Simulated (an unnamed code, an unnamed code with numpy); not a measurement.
# BP: band edges against volume, part 3 of 3

Wanted: the band edges of BP over a range of volumes.

unnamed code; DFT LDA, scalar-relativistic, plane waves, PAW.

So far, gap (eV): step 5 (effective masses, V/V0 1.06) 1.25; step 8 (V/V0 1.03) 1.22; step 11 (V/V0 0.97) 1.15; step 14 (V/V0 0.94) 1.11.

## 16. Band mesh and path, band mesh 18×18×18, V/V0 0.9

Input file input.yaml:

```yaml
crystal:
  lattice:
    - [0.0, 2.1906954137, 2.1906954137]
    - [2.1906954137, 0.0, 2.1906954137]
    - [2.1906954137, 2.1906954137, 0.0]
  atoms:
    - { symbol: B, position: [0.0, 0.0, 0.0] }
    - { symbol: P, position: [0.75, 0.75, 0.75] }
kpoints:
  mp_grid: { grid: [10, 10, 10] }
  band_path:
    path:
      - [[0.0, 0.0, 0.0], [-0.5, -0.5, 0.0], [-0.375, -0.375, 0.25]]
      - [[-0.375, 0.0, 0.375], [0.0, 0.0, 0.0], [0.0, 0.0, 0.5], [-0.5, -0.25, 0.25], [-0.5, -0.5, 0.0]]
    npoints: 8
hamiltonian:
  xc: lda
scf:
  occupations: { method: gaussian, width: 0.01 }
  n_extra_bands: 8
output:
  eigenvalues: true
  boltztrap: { nscf_kmesh: [18, 18, 18] }
checkpoint:
  read: start.run
  write: ck
  compress: false
  write_wavefunctions: false
  write_every: 100000
```

The run is started by

```
$ dft run input.yaml --threads 4 --pin off --max-ram 8192MiB --backend cpu --events-out ev --progress --plain --runs-dir out
```

Numbers of over 12 decimals in the logs are rounded to 6 here.

The program printed:

```text
[...]
Crystal: 2 atoms, lattice volume = 21.027 Å³
Basis set: ecut = 420 eV, 411 PW (Γ)
Bands: 12, of which v1, the nominal top of the filled ones, is band 4 counted from 1 (3 counted from 0)
Symmetry: 24 space group operations
[...]
k-points: 47 of 1000 (time reversal used)
[...]
Fermi energy:    11.070499 eV
[...]
--- Band table (eV; the first three rows and the last of 47) ---
  k-point 0: bands = [-5.8133, 10.5392, 10.5392, 10.5392, 14.1024, 14.1024, 14.1024, 19.5448, ... 4 higher]
  k-point 1: bands = [-5.6176, 9.1722, 10.2207, 10.2207, 14.5434, 14.5434, 14.6226, 19.9313, ... 4 higher]
  k-point 2: bands = [-5.0366, 6.6840, 9.6231, 9.6231, 14.9955, 15.2909, 15.2909, 20.6860, ... 4 higher]
  k-point 46: bands = [-0.0885, 2.0803, 4.4156, 4.5621, 15.0819, 16.1273, 19.3445, 19.7813, ... 4 higher]
[key lines of the parts left out:]
SCF converged after 3 iterations
Free energy (F): -876.567162 eV
```

It took 1.2 s on 4 threads of Arm Neoverse V2, shared host; peak memory 0.26 GiB.

## 17. Effective masses, V/V0 0.9

input.yaml, the sections that differ from step 16:

```yaml
kpoints:
  mp_grid: { grid: [10, 10, 10] }
output:
  eigenvalues: true
  eigenstates:
    kpoints:
      - [0.0, 0.426776756, 0.426776756]
      - [0.0, 0.429566037, 0.429566037]
      - [0.00278928, 0.426776756, 0.429566037]
      - [0.00278928, 0.429566037, 0.426776756]
      - [0.001972319, 0.428749075, 0.430721394]
      - [-0.001972319, 0.428749075, 0.426776756]
      - [0.001972319, 0.430721394, 0.428749075]
      - [-0.001972319, 0.426776756, 0.428749075]
      [... 98 more points cut here ...]
# crystal, hamiltonian, scf, checkpoint: as in step 16
```

The program printed:

```text
[...]
Crystal: 2 atoms, lattice volume = 21.027 Å³
Basis set: ecut = 420 eV, 411 PW (Γ)
Bands: 12, of which v1, the nominal top of the filled ones, is band 4 counted from 1 (3 counted from 0)
Symmetry: 24 space group operations
[...]
k-points: 47 of 1000 (time reversal used)
[...]
Fermi energy:    11.070499 eV
[...]
--- Band table (eV; the first three rows and the last of 47) ---
  k-point 0: bands = [-5.8133, 10.5392, 10.5392, 10.5392, 14.1024, 14.1024, 14.1024, 19.5448, ... 4 higher]
  k-point 1: bands = [-5.6176, 9.1722, 10.2207, 10.2207, 14.5434, 14.5434, 14.6226, 19.9313, ... 4 higher]
  k-point 2: bands = [-5.0366, 6.6840, 9.6231, 9.6231, 14.9955, 15.2909, 15.2909, 20.6860, ... 4 higher]
  k-point 46: bands = [-0.0885, 2.0803, 4.4156, 4.5621, 15.0819, 16.1273, 19.3445, 19.7813, ... 4 higher]
[key lines of the parts left out:]
SCF converged after 3 iterations
Free energy (F): -876.567162 eV
```

Wall time 0.81 s (4 threads); peak memory 0.26 GiB.

Principal masses from central differences at 0.008 and 0.03 1/Å; none where several bands meet, where no mass tensor could be fitted or where the gap at the point is too small for a parabola. Band extrema:

```csv
band,point,k1,k2,k3,valleys in the zone,degeneracy,E - E_VBM (eV),direct gap there (eV),m1 (m_e),m2 (m_e),m3 (m_e),DOS mass of one valley (m_e),conductivity mass (m_e),non-parabolicity (1/eV)
conduction,Γ-X 0.85,0,0.4268,0.4268,6,1,1.047,5.399,0.224,0.224,1.45,0.418,0.312,-
valence,Γ,0,0,0,1,3,0,3.563,-,-,-,-,-,-
```

At V/V0 = 0.9 the gap is 1.05 eV, from Γ to Γ–X at 0.85, against 1.11 eV (Γ to Γ–X at 0.84) at 0.94.

## 18. Another volume, V/V0 0.85

The next volume of the series.

The cell differs from the one that the last finished run ended in (a 3.098 → 3.040 Å, b 3.098 → 3.040 Å, c 3.098 → 3.040 Å).

Input file input.yaml:

```yaml
crystal:
  lattice:
    - [0.0, 2.1493516302, 2.1493516302]
    - [2.1493516302, 0.0, 2.1493516302]
    - [2.1493516302, 2.1493516302, 0.0]
  atoms:
    - { symbol: B, position: [0.0, 0.0, 0.0] }
    - { symbol: P, position: [0.75, 0.75, 0.75] }
kpoints:
  mp_grid: { grid: [10, 10, 10] }
hamiltonian:
  xc: lda
scf:
  occupations: { method: gaussian, width: 0.02 }
output:
  forces: true
  stress: true
  eigenvalues: true
```

The program printed:

```text
[...]
Crystal: 2 atoms, lattice volume = 19.859 Å³
Basis set: ecut = 420 eV, 387 PW (Γ)
Bands: 8, of which v1, the nominal top of the filled ones, is band 4 counted from 1 (3 counted from 0)
Symmetry: 24 space group operations
[...]
k-points: 47 of 1000 (time reversal used)
[...]
Free energy (F): -876.408184 eV
[...]
Internal energy: -876.408184 eV  (E = F + TS)
E sigma→0 (E₀):  -876.408184 eV
Fermi energy:    11.882983 eV
[...]
--- Stress (GPa, compression-positive) ---
       29.336559      -0.000000      -0.000000
       -0.000000      29.336559       0.000000
       -0.000000       0.000000      29.336559
  P = ⅓ Tr σ = 29.3366 GPa (293.366 kbar)
--- Band table (eV; the first three rows and the last of 47) ---
[...]
[key lines of the parts left out:]
SCF converged after 6 iterations
```

It took 0.36 s on 4 threads; peak memory 0.26 GiB; 0.99 s of CPU time.

The run ends at a pressure of 29.34 GPa.

## 19. Bands over the whole zone, band mesh 20×20×20, V/V0 0.85

input.yaml, the sections that differ from step 18:

```yaml
kpoints:
  mp_grid: { grid: [10, 10, 10] }
  band_path:
    path:
      - [[0.0, 0.0, 0.0], [-0.5, -0.5, 0.0], [-0.375, -0.375, 0.25]]
      - [[-0.375, 0.0, 0.375], [0.0, 0.0, 0.0], [0.0, 0.0, 0.5], [-0.5, -0.25, 0.25], [-0.5, -0.5, 0.0]]
    npoints: 8
scf:
  occupations: { method: gaussian, width: 0.01 }
  n_extra_bands: 8
output:
  eigenvalues: true
  boltztrap: { nscf_kmesh: [20, 20, 20] }
checkpoint:
  read: start.run
  write: ck
  compress: false
  write_wavefunctions: false
  write_every: 100000
# crystal, hamiltonian: as in step 18
```

The program printed:

```text
[...]
Crystal: 2 atoms, lattice volume = 19.859 Å³
Basis set: ecut = 420 eV, 387 PW (Γ)
Bands: 12, of which v1, the nominal top of the filled ones, is band 4 counted from 1 (3 counted from 0)
Symmetry: 24 space group operations
[...]
k-points: 47 of 1000 (time reversal used)
[...]
Fermi energy:    11.882998 eV
[...]
--- Band table (eV; the first three rows and the last of 47) ---
  k-point 0: bands = [-5.5045, 11.3889, 11.3889, 11.3889, 15.0800, 15.0800, 15.0800, 21.3259, ... 4 higher]
  k-point 1: bands = [-5.3000, 9.9795, 11.0586, 11.0586, 15.5393, 15.5393, 15.6475, 21.6255, ... 4 higher]
  k-point 2: bands = [-4.6922, 7.4036, 10.4406, 10.4406, 16.1087, 16.3014, 16.3014, 22.1381, ... 4 higher]
  k-point 46: bands = [0.5922, 2.6846, 4.9390, 5.0732, 15.9320, 17.1372, 20.5399, 21.0194, ... 4 higher]
[key lines of the parts left out:]
SCF converged after 2 iterations
Free energy (F): -876.408184 eV
```

Elapsed: 1.3 s, on 4 threads; peak memory 0.26 GiB; 4.7 s of CPU time.

The electronic bands at the labelled points (eV, zero at the Fermi level of the run; v1 is the highest filled band, c1 the lowest empty one):

```csv
point,v3,v2,v1,c1,c2,c3
Γ,-0.49,-0.49,-0.49,3.20,3.20,3.20
halfway,-4.15,-3.62,-3.62,1.25,4.40,8.08
X,-9.83,-5.18,-5.18,0.49,0.95,12.97
halfway,-9.68,-6.36,-5.00,0.86,2.47,12.09
U,-9.31,-7.81,-4.48,1.44,5.80,10.20
jump to K,-9.31,-7.81,-4.48,1.44,5.80,10.20
halfway,-5.72,-4.95,-1.66,4.45,5.00,6.33
Γ,-0.49,-0.49,-0.49,3.20,3.20,3.20
halfway,-5.82,-1.73,-1.73,4.30,4.62,4.62
L,-10.71,-2.42,-2.42,4.30,4.30,4.30
halfway,-9.97,-5.47,-4.09,3.62,5.26,8.78
W,-9.09,-7.14,-6.96,4.72,6.58,7.70
halfway,-9.54,-6.18,-6.15,2.23,2.94,10.80
X,-9.83,-5.18,-5.18,0.49,0.95,12.97
```

The electronic bands as a text plot (rows in eV, shown from -8.5 to 3.2 only):

```
    3.0 |++     ++          ++        ++                     +
    2.5 |  ++          +                                     +
    2.0 |    +    +        +                                  +
    1.5 |     ++      +  ++                                   ++
    1.0 |       ++ +++ ++                                      ++
    0.5 |         +++++                                         +
    0.0 |
   -0.5 |*                           ****
   -0.9 | *                      *****  ***
   -1.4 |  **                   *    *     *
   -1.9 |  **                               ***
   -2.4 |                     **   **    **    *****
   -2.9 |    *                     **             ***
   -3.4 |                   **   **                 **
   -3.9 |     **           *                          *
   -4.4 |     ****        *      **        *         *
   -4.8 |         *    ***      *                      *
   -5.3 |          ****                               *        **
   -5.8 |       **              *           *           *     *
   -6.3 |              *      **                       * *   *
   -6.8 |               *                                 ***
   -7.3 |         *         ****             **         ****
   -7.8 |                ***
   -8.3 |                   **
         Γ           X  U|K            Γ         L        W     X
```

The path shows an indirect gap of 0.96 eV (valence top at Γ, conduction bottom between Γ and X). The least direct gap is 3.69 eV.

## 20. Effective masses, V/V0 0.85

input.yaml, the sections that differ from step 19:

```yaml
kpoints:
  mp_grid: { grid: [10, 10, 10] }
output:
  eigenvalues: true
  eigenstates:
    kpoints:
      - [0.0, 0.439280589, 0.439280589]
      - [0.0, 0.442017229, 0.442017229]
      - [0.002736639, 0.439280589, 0.442017229]
      - [0.002736639, 0.442017229, 0.439280589]
      - [0.001935096, 0.441215686, 0.443150782]
      - [-0.001935096, 0.441215686, 0.439280589]
      - [0.001935096, 0.443150782, 0.441215686]
      - [-0.001935096, 0.439280589, 0.441215686]
      [... 98 more points cut here ...]
# crystal, hamiltonian, scf, checkpoint: as in step 19
```

The program printed:

```text
[...]
Crystal: 2 atoms, lattice volume = 19.859 Å³
Basis set: ecut = 420 eV, 387 PW (Γ)
Bands: 12, of which v1, the nominal top of the filled ones, is band 4 counted from 1 (3 counted from 0)
Symmetry: 24 space group operations
[...]
k-points: 47 of 1000 (time reversal used)
[...]
Fermi energy:    11.882998 eV
[...]
--- Band table (eV; the first three rows and the last of 47) ---
  k-point 0: bands = [-5.5045, 11.3889, 11.3889, 11.3889, 15.0800, 15.0800, 15.0800, 21.3259, ... 4 higher]
  k-point 1: bands = [-5.3000, 9.9795, 11.0586, 11.0586, 15.5393, 15.5393, 15.6475, 21.6255, ... 4 higher]
  k-point 2: bands = [-4.6922, 7.4036, 10.4406, 10.4406, 16.1087, 16.3014, 16.3014, 22.1381, ... 4 higher]
  k-point 46: bands = [0.5922, 2.6846, 4.9390, 5.0732, 15.9320, 17.1372, 20.5399, 21.0194, ... 4 higher]
[key lines of the parts left out:]
SCF converged after 2 iterations
Free energy (F): -876.408184 eV
```

Elapsed: 0.77 s, on 4 threads; peak memory 0.26 GiB; 2.6 s of CPU time.

Principal masses from central differences at 0.008 and 0.03 1/Å; none where several bands meet, where no mass tensor could be fitted or where the gap at the point is too small for a parabola. Band extrema:

```csv
band,point,k1,k2,k3,valleys in the zone,degeneracy,E - E_VBM (eV),direct gap there (eV),m1 (m_e),m2 (m_e),m3 (m_e),DOS mass of one valley (m_e),conductivity mass (m_e),non-parabolicity (1/eV)
conduction,Γ-X 0.88,0,0.4393,0.4393,6,1,0.9629,5.559,0.226,0.226,1.87,0.457,0.319,-
valence,Γ,0,0,0,1,3,0,3.691,-,-,-,-,-,-
```

At V/V0 = 0.85 the gap is 0.96 eV, from Γ to Γ–X at 0.88, against 1.05 eV (Γ to Γ–X at 0.85) at 0.9.

## 21. The series

This step: DFT LDA, scalar-relativistic, plane waves, PAW (unnamed code with numpy post-processing).

Series, by row:

```csv
V/V0,pressure (GPa),gap (eV),VBM,CBM,electron conductivity mass (m_e),hole conductivity mass (m_e)
1.06,-13.31,1.252,Γ,Γ-X 0.81,0.321,0.351
1.03,-9.57,1.218,Γ,Γ-X 0.82,0.309,0.353
0.97,-0.2,1.146,Γ,Γ-X 0.83,0.309,0.355
0.94,5.63,1.105,Γ,Γ-X 0.84,0.309,0.357
0.9,14.87,1.047,Γ,Γ-X 0.85,0.312,0.361
0.85,29.34,0.9629,Γ,Γ-X 0.88,0.319,0.357
```

The gap by pressure:

```csv
pressure (GPa),gap (eV)
-13.3,1.25
-9.6,1.22
-0.2,1.15
5.6,1.11
14.9,1.05
29.3,0.963
```

## 22. What came out

```json
{
 "V/V0, first and last": "1.06 and 0.85",
 "pressure (GPa), first and last": "-13.31 and 29.34",
 "gap (eV), first and last": "1.252 and 0.9629",
 "CBM, first and last": "Γ-X 0.81 and Γ-X 0.88",
 "electron conductivity mass (m_e), first and last": "0.321 and 0.319",
 "hole conductivity mass (m_e), first and last": "0.351 and 0.357"
}
```

**Reading.** A parabola through the 4 points from -13.3 to 5.6 GPa with the conduction minimum at Γ–X gives a gap of 1.14 eV and a slope of -7 meV/GPa at zero pressure. The gap narrows with pressure over the whole range. A real crystal may change phase within this range. Semilocal functionals usually give gaps that are too small, and light masses that are too light along with them. Without spin–orbit coupling the valence top is threefold; the coupling would split off one band and change the heavy-hole masses.

[Launcher and loader lines and one remark on files are left out of these logs.]

[Logs are printed without paths, hosts, clocks, repeated set-up lines and the standing remarks that a program may print on its own settings, such as how far it seeks lower states.]

[Hosts, paths, dates, database ids (printed as entryN), source tags and the programs' standing remarks are cut or masked in the printed files.]
